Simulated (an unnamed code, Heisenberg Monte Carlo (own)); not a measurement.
## Two sublattices by hand: the ordering temperature of AlFe3

Given the couplings of AlFe3, at what temperature do the two kinds of site order in mean field, and which carries the larger order?

Method: LDA; plane-wave spin-polarised DFT, collinear, default PAW files, exchange couplings from one run's states, in the unnamed code.

In doubt: couplings from runs with rigid moments are approximate, which bears on exchange couplings and what follows from them.

## 1. Set-up

The structure is cubic, space group Fm-3m (No. 225). Conventional cell: a = 5.774 Å, b = 5.774 Å, c = 5.774 Å, α = 90.00°, β = 90.00°, γ = 90.00°. Al has 8 Fe at 2.50 Å nearest. Nearest to Fe lie 8 Fe at 2.50 Å. Fe has 4 Al at 2.50 Å and 4 Fe at 2.50 Å nearest. Farther neighbours are not listed.

As a file:

```cif
data_structure
_symmetry_space_group_name_H-M 'P 1'
_symmetry_Int_Tables_number 1
_cell_length_a 4.0830
_cell_length_b 4.0830
_cell_length_c 4.0830
_cell_angle_alpha 60.000
_cell_angle_beta 60.000
_cell_angle_gamma 60.000
_cell_volume 48.13
loop_
_atom_site_label
_atom_site_type_symbol
_atom_site_fract_x
_atom_site_fract_y
_atom_site_fract_z
_atom_site_occupancy
Al1 Al 0.00000 0.00000 0.00000 1
Fe2 Fe 0.50000 0.50000 0.50000 1
Fe3 Fe 0.25000 0.25000 0.25000 1
Fe4 Fe 0.75000 0.75000 0.75000 1
```

## 2. Given

The input, input.yaml:

```yaml
crystal:
  lattice:
    - [0.0, 2.8871421494, 2.8871421494]
    - [2.8871421494, 0.0, 2.8871421494]
    - [2.8871421494, 2.8871421494, 0.0]
  atoms:
    - { symbol: Al, position: [0.0, 0.0, 0.0] }
    - { symbol: Fe, position: [0.5, 0.5, 0.5], spin: 2.4 }
    - { symbol: Fe, position: [0.25, 0.25, 0.25], spin: 1.8 }
    - { symbol: Fe, position: [0.75, 0.75, 0.75], spin: 1.8 }
magnetization:
  spin_polarized: true
kpoints:
  mp_grid: { grid: [14, 14, 14] }
  band_path:
    path:
      - [0.0, 0.0, 0.0]
      - [0.5, 0.0, 0.5]
      - [0.625, 0.25, 0.625]
      - [0.375, 0.375, 0.75]
      - [0.0, 0.0, 0.0]
      - [0.5, 0.5, 0.5]
      - [0.5, 0.25, 0.75]
    npoints: 11
hamiltonian:
  xc: lda
scf:
  occupations: { method: fermi_dirac, width: 0.1 }
  lower_state_search: "off"
output:
  write_bands: true
  eigenstates:
    nscf_kmesh: { grid: [14, 14, 14] }
    top_band: c52
    exchange_couplings: { magnetic: [{ species: Fe }] }
checkpoint:
  read: ground.run
```

Started as:

```
> dft run input.yaml --threads 2 --pin off --max-ram 5120MiB --backend cpu --events-out ev --progress --plain --runs-dir out
```

Numbers of over 12 decimals in the logs are rounded to 6 here.

What it wrote:

```text
[...]
k-point 0 ↑: bands = [... 22 lower, 14.3719, 14.5487, 14.5487, 14.5487, 14.9074, 14.9074, 20.8884, 20.8884, ... 5 higher]
  k-point 1 ↑: bands = [... 22 lower, 14.3636, 14.4789, 14.5034, 14.5034, 14.9171, 14.9171, 19.8956, 20.5988, ... 5 higher]
  k-point 2 ↑: bands = [... 22 lower, 14.3127, 14.3127, 14.4173, 14.4173, 14.9266, 14.9266, 18.6523, 20.2690, ... 5 higher]
  k-point 103 ↓: bands = [... 22 lower, 15.1572, 15.6348, 16.3472, 16.4306, 16.5335, 16.5688, 17.1112, 17.1563, ... 5 higher]
[key lines of the parts left out:]
SCF converged after 2 iterations
Magnetization: 5.8229 μB (28.4114 up, 22.5886 down)
Free energy (F): -13773.351589 eV
Fermi energy:    15.335877 eV
```

The job ended after 30 min (2 threads of Arm Neoverse V2, shared host; peak memory 2.7 GiB).

This run about the ferromagnetic state, at constrained moments, gave the couplings below, with E = −Σ J_ij e_i·e_j over ordered pairs of unit vectors. The magnetic atoms fall into two kinds: Fe(A) (Fe2) and Fe(B) (Fe3 and Fe4). For one atom of each kind the table lists the shells whose term z × |J| reaches 5 % of the larger total from either end (a cut chosen so that the result stays within 4 % of the full sum); s is +1 for parallel and −1 for opposed moments in this state.

| from | to | distance (Å) | z | s | J (meV) | z s J (meV) |
| --- | --- | --- | --- | --- | --- | --- |
| Fe(A) | Fe(B) | 2.50 | 8 | +1 | 21.9 | 175 |
| Fe(A) | Fe(B) | 6.29 | 24 | +1 | 0.541 | 13.0 |
| Fe(B) | Fe(A) | 2.50 | 4 | +1 | 21.9 | 87.6 |
| Fe(B) | Fe(A) | 6.29 | 12 | +1 | 0.541 | 6.49 |
| Fe(B) | Fe(B) | 2.89 | 6 | +1 | 7.79 | 46.7 |
| Fe(B) | Fe(B) | 4.08 | 12 | +1 | -1.29 | -15.5 |
| Fe(B) | Fe(B) | 5.00 | 4 | +1 | -4.03 | -16.1 |
| Fe(B) | Fe(B) | 5.00 | 4 | +1 | -2.77 | -11.1 |

## 3. The molecular fields

Let m_A and m_B be the thermal means along each atom's own direction. Each pair counts twice, so an atom of kind a feels h_a = 2 Σ_b M_ab m_b, with M_ab the sum of z s J from a to the atoms of kind b. For classical unit spins m_a ≈ h_a/(3 k_BT) near the transition, so order sets in where k_BT = (2/3) λ, with λ the largest eigenvalue of M.

| M (meV) | to Fe(A) | to Fe(B) |
| --- | --- | --- |
| from Fe(A) | 0 | 188.2 |
| from Fe(B) | 94.09 | 4.060 |

λ = (M_AA + M_BB)/2 + √[((M_AA − M_BB)/2)² + M_AB M_BA] = 2.030 + √[(-2.030)² + 17707] = 135 meV, so T = 2 × 135.1 / (3 × 0.08617) = 1045 K. The program, with all shells, gives 1009 K.

## 4. Results

| Property | Result |
| --- | --- |
| largest eigenvalue of M | 135 meV |
| mean-field temperature by hand | 1045 K |
| mean-field temperature of the program | 1009 K |

**Reading.** The 2 × 2 matrix gives a mean-field temperature of 1045 K, 3.6 % from the program's value. The eigenvector has m_B/m_A = 0.72: just below the transition Fe(A) carries the larger order. With fluctuations the other estimates are 526 K by Tyablikov, 632 K by Monte Carlo (own code), smoothed heat-capacity peak and 705 K by its susceptibility peak.

To bear in mind: On simple test lattices, Monte Carlo cells of this size put the heat-capacity peak about 5 % under the transition. In sibling runs with other settings (the kind of rotation; 1 of 1 at rigid moments) this order has 980 K in mean field. This exercise is set only for crystals whose listed pairs give the program's mean-field value within 4 %, so that agreement is no test of the method. Temperatures are for classical spins of fixed length. Moments collapsed or turned in other starts, so a Heisenberg model is a rough guide here. The cell is a computed entry of a database, at its computed volume; whether it is the phase that this substance takes at low temperature was not checked, so the results belong to this structure alone. The program's own search for lower states was off in the run that this rests on.

[Logs and program files are shortened in this print: banners, set-up blocks, solver, clock and traceback lines can be left out without a mark of their own.]

[Logs are printed without paths, hosts, clocks, repeated set-up lines and the standing remarks that a program may print on its own settings, such as how far it seeks lower states.]

[Hosts, paths, dates, database ids (printed as entryN), source tags and the programs' standing remarks are cut or masked in the printed files.]

[Where a cell is said to come from a database of computed structures, the database is the Materials Project.]
